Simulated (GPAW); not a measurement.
# Local fields in the dielectric function of PbSe (Clausthalite), part 2 of 2

What do local fields and a kernel do to the response of PbSe (Clausthalite)?

GPAW 26.7.0; PBE and many-body steps on it, plane waves.

So far. Step 3 (RPA response): The static value is 31.04. Step 4 (ALDA response): The static value is 31.81.

## (5) RPA response, local-field cutoff (8×8×8 mesh, 76 bands, screening to 15 eV, broadening 0.2 eV)

This step: linear response, RPA, on PBE, plane waves, PAW.

The input, run.py:

```python
import json
import numpy as np
from gpaw.mpi import world
from gpaw.response.df import DielectricFunction

df = DielectricFunction('full.gpw',
    ecut=15,
    nbands=76,
    eta=0.2,
    frequencies={'type': 'nonlinear', 'domega0': 0.05, 'omega2': 10.0},
    intraband=False,
    txt='df.txt')
res = {'optical': {}, 'eels': []}
for d in 'x':
    y0, y = df.get_dielectric_function(direction=d, xc='RPA', filename=None)
    res['optical'][d] = [y0.real, y0.imag, y.real, y.imag]
res['w'] = df.get_frequencies()
for q_c in [[0.5, 0, 0]]:
    res['eels'].append(df.get_eels_spectrum(q_c=q_c, xc='RPA', filename=None))

if world.rank == 0:
    with open('result.json', 'w') as f:
        json.dump(res, f, default=lambda x: x.tolist())
```

Started as:

```
$ mpirun -n 4 gpaw python run.py
```

Numbers of over 12 decimals in the logs are rounded to 6 here.

Output:

```text
Using integrator: PointIntegrator
NonLinearFrequencyDescriptor(from 0.000 to 76.484 eV, 368 points)
Nonperiodic BCs:  [False False False]
Using integrator: PointIntegrator
NonLinearFrequencyDescriptor(from 0.000 to 76.484 eV, 368 points)
Nonperiodic BCs:  [False False False]

Calculating chi0 body with:
    Ground state adapter containing:
    Number of spins: 1
    Number of kpoints: 512
    Number of irreducible kpoints: 29
    Number of completely occupied states: 10
    Number of partially occupied states: 10
    Occupied states memory: 2.109375 M / cpu

    Linear response parametrization:
    q_c: [0.0, 0.0, 0.0]
    Number of frequency points: 368
    Planewave cutoff: 15.0
    Number of bands: 76
    Number of planewaves: 9
    Broadening (eta): 0.2
    comm.size: 4
    kncomm.size: 4
    blockcomm.size: 1

    Memory estimate of potentially large arrays:
        chi0_wGG: 0.454833984375 M / cpu
Integrating chi0 body.

Symmetries of q_c:
    Direct symmetries (Uq -> q): 48
    Indirect symmetries (TUq -> q): 0
In total 48 allowed symmetries.

  [... matrices ...]
29 groups of equivalent kpoints. 94.3359375% reduction.

Integral kind: spectral function

Calculating chi0 optical extensions with:
    Ground state adapter containing:
    Number of spins: 1
    Number of kpoints: 512
    Number of irreducible kpoints: 29
    Number of completely occupied states: 10
    Number of partially occupied states: 10
    Occupied states memory: 2.109375 M / cpu

    Linear response parametrization:
    Number of frequency points: 368
    Planewave cutoff: 15.0
    Number of bands: 76
    Number of planewaves: 9
    Broadening (eta): 0.2
Integrating chi0 head and wings.

Symmetries of q_c:
    Direct symmetries (Uq -> q): 48
    Indirect symmetries (TUq -> q): 0
In total 48 allowed symmetries.

  [... matrices ...]
29 groups of equivalent kpoints. 94.3359375% reduction.

Integral kind: spectral function wings

Calculating chi0 body with:
    Ground state adapter containing:
    Number of spins: 1
    Number of kpoints: 512
    Number of irreducible kpoints: 29
    Number of completely occupied states: 10
    Number of partially occupied states: 10
    Occupied states memory: 2.109375 M / cpu

    Linear response parametrization:
    q_c: [0.5, 0.0, 0.0]
    Number of frequency points: 368
    Planewave cutoff: 15.0
    Number of bands: 76
    Number of planewaves: 8
    Broadening (eta): 0.2
    comm.size: 4
    kncomm.size: 4
    blockcomm.size: 1

    Memory estimate of potentially large arrays:
        chi0_wGG: 0.359375 M / cpu
Integrating chi0 body.

Symmetries of q_c:
    Direct symmetries (Uq -> q): 12
    Indirect symmetries (TUq -> q): 0
In total 12 allowed symmetries.

  [... matrices ...]
65 groups of equivalent kpoints. 87.3046875% reduction.

Integral kind: spectral function
```

Wall time 8 s (4 MPI ranks of Intel Xeon Platinum 8488C (Sapphire Rapids), shared host); peak memory 1.1 GiB.

Numbers from this step:

| Item | Value |
| --- | --- |
| ε at zero frequency | 32.83 |
| the same without local fields | 32.83 |

The static value is 32.83.

## (6) RPA response, fewer bands (8×8×8 mesh, 12 bands, screening to 50 eV, broadening 0.2 eV)

Edit run.py of step 5 so:

```diff
@@ -6,4 +6,4 @@
 df = DielectricFunction('full.gpw',
-    ecut=15,
-    nbands=76,
+    ecut=50,
+    nbands=12,
     eta=0.2,
@@ -17,3 +17,3 @@
 res['w'] = df.get_frequencies()
-for q_c in [[0.5, 0, 0]]:
+for q_c in []:
     res['eels'].append(df.get_eels_spectrum(q_c=q_c, xc='RPA', filename=None))
```

Started as:

```
$ mpirun -n 4 gpaw python run.py
```

Output:

```text
Using integrator: PointIntegrator
NonLinearFrequencyDescriptor(from 0.000 to 22.702 eV, 235 points)
Nonperiodic BCs:  [False False False]
Using integrator: PointIntegrator
NonLinearFrequencyDescriptor(from 0.000 to 22.702 eV, 235 points)
Nonperiodic BCs:  [False False False]

Calculating chi0 body with:
    Ground state adapter containing:
    Number of spins: 1
    Number of kpoints: 512
    Number of irreducible kpoints: 29
    Number of completely occupied states: 10
    Number of partially occupied states: 10
    Occupied states memory: 2.109375 M / cpu

[...]
Number of spins: 1
    Number of kpoints: 512
    Number of irreducible kpoints: 29
    Number of completely occupied states: 10
    Number of partially occupied states: 10
    Occupied states memory: 2.109375 M / cpu

    Linear response parametrization:
    Number of frequency points: 235
    Planewave cutoff: 50.0
    Number of bands: 12
    Number of planewaves: 59
    Broadening (eta): 0.2
Integrating chi0 head and wings.

Symmetries of q_c:
    Direct symmetries (Uq -> q): 48
    Indirect symmetries (TUq -> q): 0
In total 48 allowed symmetries.

  [... matrices ...]
29 groups of equivalent kpoints. 94.3359375% reduction.

Integral kind: spectral function wings
```

The job ended after 4.5 s (4 MPI ranks; peak memory 1.1 GiB; 17 s of CPU time).

This step gave:

- ε at zero frequency: 29.50
- the same without local fields: 30.81

## (7) RPA response, scissors (8×8×8 mesh, 76 bands, screening to 50 eV, broadening 0.2 eV)

Edit run.py of step 6 so:

```diff
@@ -7,3 +7,3 @@
     ecut=50,
-    nbands=12,
+    nbands=76,
     eta=0.2,
@@ -11,2 +11,3 @@
     intraband=False,
+    eshift=1.0,
     txt='df.txt')
```

Started as:

```
$ mpirun -n 4 gpaw python run.py
```

Output:

```text
Using integrator: PointIntegrator
NonLinearFrequencyDescriptor(from 0.000 to 76.484 eV, 368 points)
Nonperiodic BCs:  [False False False]
Using integrator: PointIntegrator
NonLinearFrequencyDescriptor(from 0.000 to 76.484 eV, 368 points)
Nonperiodic BCs:  [False False False]

Calculating chi0 body with:
    Ground state adapter containing:
    Number of spins: 1
    Number of kpoints: 512
    Number of irreducible kpoints: 29
    Number of completely occupied states: 10
    Number of partially occupied states: 10
    Occupied states memory: 2.109375 M / cpu

[...]
Number of spins: 1
    Number of kpoints: 512
    Number of irreducible kpoints: 29
    Number of completely occupied states: 10
    Number of partially occupied states: 10
    Occupied states memory: 2.109375 M / cpu

    Linear response parametrization:
    Number of frequency points: 368
    Planewave cutoff: 50.0
    Number of bands: 76
    Number of planewaves: 59
    Broadening (eta): 0.2
Integrating chi0 head and wings.

Symmetries of q_c:
    Direct symmetries (Uq -> q): 48
    Indirect symmetries (TUq -> q): 0
In total 48 allowed symmetries.

  [... matrices ...]
29 groups of equivalent kpoints. 94.3359375% reduction.

Integral kind: spectral function wings
```

Wall time 6.7 s (4 MPI ranks); peak memory 1.2 GiB.

This step gave:

```
ε at zero frequency           : 17.98
the same without local fields : 19.09
```

The static value is 17.98.

## (8) RPA response, unknown integration mode (8×8×8 mesh, 76 bands, screening to 30 eV, broadening 0.2 eV)

Edit run.py of step 7 so:

```diff
@@ -6,3 +6,3 @@
 df = DielectricFunction('full.gpw',
-    ecut=50,
+    ecut=30,
     nbands=76,
@@ -11,3 +11,3 @@
     intraband=False,
-    eshift=1.0,
+    integrationmode='gaussian',
     txt='df.txt')
```

Started as:

```
$ mpirun -n 4 gpaw python run.py
```

Output:

```text

--- the script ended with ---
ValueError: Integration mode "gaussian" not implemented.
```

Elapsed: 13 s, on 4 MPI ranks; peak memory 0.59 GiB.

The run stopped with an error after 13 s.

The program's words: ValueError: Integration mode "gaussian" not implemented.

The fault put into this input: unknown integration mode.

## (9) The runs together

Times are wall times on 4 MPI ranks of Intel Xeon Platinum 8488C (Sapphire Rapids), shared host, good to a factor of about two.

| run | ε(0) | without local fields | time |
| --- | --- | --- | --- |
| RPA response | 31.04 | 32.83 | 24 s |
| ALDA response | 31.81 | 32.83 | 10 s |
| RPA response, local-field cutoff (8×8×8 mesh, 76 bands, screening to 15 eV, broadening 0.2 eV) | 32.83 | 32.83 | 8 s |
| RPA response, fewer bands (8×8×8 mesh, 12 bands, screening to 50 eV, broadening 0.2 eV) | 29.50 | 30.81 | 4.5 s |
| RPA response, scissors (8×8×8 mesh, 76 bands, screening to 50 eV, broadening 0.2 eV) | 17.98 | 19.09 | 6.7 s |

## (10) What came out

- RPA response: ε(0) 31.04
- ALDA response: ε(0) 31.81
- RPA response, local-field cutoff (8×8×8 mesh, 76 bands, screening to 15 eV, broadening 0.2 eV): ε(0) 32.83
- RPA response, fewer bands (8×8×8 mesh, 12 bands, screening to 50 eV, broadening 0.2 eV): ε(0) 29.50
- RPA response, scissors (8×8×8 mesh, 76 bands, screening to 50 eV, broadening 0.2 eV): ε(0) 17.98

What this shows: In the optical limit the electronic ε(0) is 31.04, against 32.83 without local fields. ALDA response: ε(0) = 31.81. RPA response, local-field cutoff (8×8×8 mesh, 76 bands, screening to 15 eV, broadening 0.2 eV): ε(0) = 32.83. RPA response, fewer bands (8×8×8 mesh, 12 bands, screening to 50 eV, broadening 0.2 eV): ε(0) = 29.50. RPA response, scissors (8×8×8 mesh, 76 bands, screening to 50 eV, broadening 0.2 eV): ε(0) = 17.98. ε(0) converges slowly with a Γ-centred mesh, and this one is not shown settled. Unless a shift is named, the levels are those of the density functional, and only a kernel with a long-range part can bind an exciton.

[Paths, hosts, dates, memory and timing lines, banners, echoed tables and standing remarks are left out of the program output.]

[Logs are printed without paths, hosts, clocks, repeated set-up lines and the standing remarks that a program may print on its own settings, such as how far it seeks lower states.]

[Runs of the session that timed out or met a known fault of the program may be left out.]

[Hosts, paths, dates, database ids (printed as entryN), source tags and the programs' standing remarks are cut or masked in the printed files.]
